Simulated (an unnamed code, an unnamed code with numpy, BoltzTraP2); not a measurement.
# Band extrema and thermoelectric coefficients of RbBr, part 2 of 2

Aim: where do the bands of RbBr have their extrema, how heavy are electrons and holes, and what Seebeck coefficient follows?

unnamed code; DFT LDA, scalar-relativistic, plane waves, PAW.

So far, gap on the ground-state mesh (eV): step 2 (a first look on a coarse mesh) 3.67; step 3 (relaxing cell and atoms, k-mesh 6×6×6, smearing width 0.02 eV) 4.11; step 7 (k-mesh 6×6×6, smearing width 0.01 eV, other band count) 4.11.

## 8. Transport from the interpolated bands (continued)

The density of states has structure finer than the step of the table below, so its rows give means over 0.25 eV, whole bins alone (the curve runs from -1.5 to 5.58 eV). Peaks (eV: height): -1.380: 5.77, -0.260: 6.71.

The density of states by energy, zero at the valence-band maximum; means over each step:

energy (eV), density of states (states/eV/cell) and a bar:
```
    -1.25       3.84 ########################
    -1.00       2.88 ##################
    -0.75       2.74 #################
    -0.50       3.24 ####################
    -0.25       4.90 ##############################
     0.00       0.39 ##
     0.25       0.00 
     0.50       0.00 
     0.75       0.00 
     1.00       0.00 
     1.25       0.00 
     1.50       0.00 
     1.75       0.00 
     2.00       0.00 
     2.25       0.00 
     2.50       0.00 
     2.75       0.00 
     3.00       0.00 
     3.25       0.00 
     3.50       0.00 
     3.75       0.00 
     4.00       0.00 
     4.25       0.02 
     4.50       0.05 
     4.75       0.08 
     5.00       0.15 #
     5.25       0.48 ###
```

Settings: bands on 16×16×16 points, 1115 star functions (5 a point), sums on 96×96×96; no shift of the gap.

The thermal density-of-states mass of electrons, 0.29 mₑ, agrees with 0.28 mₑ from the curvature and the valley count.

## 9. The same bands in BoltzTraP2

BoltzTraP2 reads the same dense bands, as an independent check.

This step: DFT LDA, scalar-relativistic, plane waves, PAW; rigid bands, constant relaxation time (BoltzTraP2 26.3.1).

On the command line:

```
$ btp2 -vv -n 2 interpolate -m 5 -e -0.15 -E 0.15 boltztrap.boltztrap
$ btp2 -vv -n 2 integrate interpolation.bt2 200:900:200
```

Elapsed: 4.5 s, on 2 threads of Arm Neoverse V2, shared host; peak memory 0.34 GiB.

Resolved: 1.6 or more steps of the interpolation mesh to the thermal or Fermi wavevector, and some 400 points in the thermal shell; interpolated between the rows of .condtens and .halltens to the stated doping; x, y and z agree. Transport, by row, the first 40 of 48 rows:

```tsv
T (K)	doping (cm^-3, + holes)	mu - E_VBM (eV)	S x (uV/K)	sigma/tau x (1/(Ω m s))	kappa_e/tau x (W/(m K s))	R_H xyz, B along z (cm³/C)	resolved by the mesh
200	-1.00e21	5.069	-12	6.54e19	3.07e14	-0.00577	no
200	-3.00e20	4.615	-16.4	2.05e19	1.24e14	-0.023	no
200	-1.00e20	4.37	-31.2	8.05e18	4.59e13	-0.0674	no
200	-3.00e19	4.226	-52.8	2.51e18	1.44e13	-0.232	no
200	-1.00e19	4.162	-121.2	9.50e17	3.94e12	-0.624	no
200	-1.00e18	4.1	-283	9.96e16	3.63e11	-6.03	no
200	1.00e18	0.0768	592.8	2.72e16	1.05e11	3.25	yes
200	1.00e19	0.0365	395.2	2.71e17	1.06e12	0.325	yes
200	3.00e19	0.0161	302.9	8.08e17	3.23e12	0.109	yes
200	1.00e20	-0.0095	209	2.62e18	1.09e13	0.0329	yes
200	3.00e20	-0.0409	135.3	7.70e18	3.24e13	0.0105	no
200	1.00e21	-0.0953	82.7	2.34e19	1.12e14	0.00294	yes
400	-1.00e21	5.06	-25.8	6.30e19	6.19e14	-0.00605	yes
400	-3.00e20	4.612	-28.3	2.26e19	2.24e14	-0.0209	no
400	-1.00e20	4.365	-56.2	8.52e18	7.90e13	-0.0633	no
400	-3.00e19	4.218	-108.4	2.70e18	2.32e13	-0.212	no
400	-1.00e19	4.145	-182.3	9.37e17	7.16e12	-0.624	no
400	-1.00e18	4.049	-370.4	9.52e16	6.87e11	-6.2	no
400	1.00e18	0.1938	709.4	2.41e16	2.12e11	3.09	yes
400	1.00e19	0.114	511.6	2.41e17	2.13e12	0.309	yes
400	3.00e19	0.0754	418.1	7.20e17	6.39e12	0.103	yes
400	1.00e20	0.0312	318.2	2.38e18	2.13e13	0.0306	yes
400	3.00e20	-0.0136	233.6	6.95e18	6.37e13	0.01	yes
400	1.00e21	-0.0748	158.6	2.16e19	2.04e14	0.00279	yes
600	-1.00e21	5.046	-39.5	6.17e19	9.78e14	-0.00618	yes
600	-3.00e20	4.608	-42	2.26e19	3.22e14	-0.0208	yes
600	-1.00e20	4.358	-80.1	8.45e18	1.12e14	-0.0632	no
600	-3.00e19	4.204	-148.1	2.67e18	3.24e13	-0.211	no
600	-1.00e19	4.118	-229.9	9.13e17	1.04e13	-0.63	yes
600	-1.00e18	3.985	-422.2	9.25e16	1.01e12	-6.27	yes
600	1.00e18	0.3333	789.9	2.08e16	2.59e11	2.86	yes
600	1.00e19	0.214	591.9	2.08e17	2.60e12	0.286	yes
600	3.00e19	0.1568	497.8	6.24e17	7.79e12	0.095	yes
600	1.00e20	0.0931	396	2.06e18	2.58e13	0.0283	yes
600	3.00e20	0.0323	306.6	6.08e18	7.58e13	0.00925	yes
600	1.00e21	-0.0419	218.2	1.92e19	2.35e14	0.0026	yes
800	-1.00e21	5.029	-52.8	6.10e19	1.36e15	-0.00623	yes
800	-3.00e20	4.602	-56.3	2.25e19	4.20e14	-0.0208	yes
800	-1.00e20	4.348	-103.1	8.34e18	1.43e14	-0.0632	no
800	-3.00e19	4.184	-180.3	2.63e18	4.14e13	-0.211	no
```

Where its mesh resolves the carriers it lies within 2 µV/K of the own sums, in the mean over directions.

## 10. Transport again, with the gap or the interpolation changed

Another number of star functions tests whether the interpolation has settled.

This step: DFT LDA, scalar-relativistic, plane waves, PAW (unnamed code with numpy post-processing).

This step gave:

| Item | Value |
| --- | --- |
| hole density-of-states mass at 300 K | 3.48 m_e, all valleys |

Mean of the diagonal. The Seebeck coefficient by n-type doping:

```tsv
n-type doping (cm^-3)	300 K (μV/K)	600 K (μV/K)	900 K (μV/K)
1.0e17	-531	-622	-676
1.0e18	-334	-424	-477
3.0e18	-244	-331	-384
1.0e19	-152	-232	-282
3.0e19	-86.1	-150	-195
1.0e20	-40.8	-79.6	-114
3.0e20	-20.7	-41.8	-63.5
1.0e21	-19.5	-38.9	-
```

Mean of the diagonal. The Seebeck coefficient by p-type doping:

```tsv
p-type doping (cm^-3)	300 K (μV/K)	600 K (μV/K)	900 K (μV/K)
1.0e17	857	988	1057
1.0e18	659	790	859
3.0e18	564	696	764
1.0e19	461	592	660
3.0e19	368	498	566
1.0e20	269	396	463
3.0e20	187	306	370
1.0e21	119	218	272
```

Settings: bands on 16×16×16 points, 2515 star functions (12 a point), sums on 120×120×120; no shift of the gap.

For p-type 1e18 cm⁻³ at 900 K the Seebeck coefficient goes from 859 to 859 µV/K.

## 11. Summary of results

| Quantity | Value |
| --- | --- |
| gap | 4.112 eV, indirect |
| valence-band maximum | M |
| conduction-band minimum | Γ |
| electron masses (mₑ) | 0.285, 0.285, 0.285 |
| hole masses (mₑ) | 0.405, 2.91, 2.91 |
| hole valleys | 3 |
| Seebeck coefficient at 300 K, n-type 1e19 cm⁻³ (x, y, z) | -152, -152, -152 µV/K |
| Seebeck coefficient at 300 K, p-type 1e19 cm⁻³ (x, y, z) | 461, 461, 461 µV/K |

RbBr has an indirect gap of 4.11 eV at this level, from M to Γ, with conductivity masses of 0.28 mₑ (from the curvature) for electrons and 0.95 mₑ for holes. The conduction valley is nearly isotropic. At 1e20 cm⁻³ and 300 K the power factor over τ is larger for holes, by a factor of 12; equal relaxation times are assumed, which favours heavy bands. BoltzTraP2 and the finer own interpolation differ by 0 µV/K in the median over 10 shared points, 2 at most. Between 1e17 and 1e18 cm⁻³ the Seebeck coefficient of holes falls by 198 µV/K, the (k/e) ln 10 = 198 µV/K a decade of a non-degenerate gas. Holes in wide-gap halides tend to trap themselves and hop, and such crystals are hard to dope, so the p-type rows are formal. Semilocal functionals usually give gaps that are too small, and light masses that are too light along with them. Spin–orbit coupling is left out, which can shift and split bands of the heavier elements.

[Launcher and loader lines and one remark on files are left out of these logs.]

[Logs are printed without paths, hosts, clocks, repeated set-up lines and the standing remarks that a program may print on its own settings, such as how far it seeks lower states.]

[Hosts, paths, dates, database ids (printed as entryN), source tags and the programs' standing remarks are cut or masked in the printed files.]
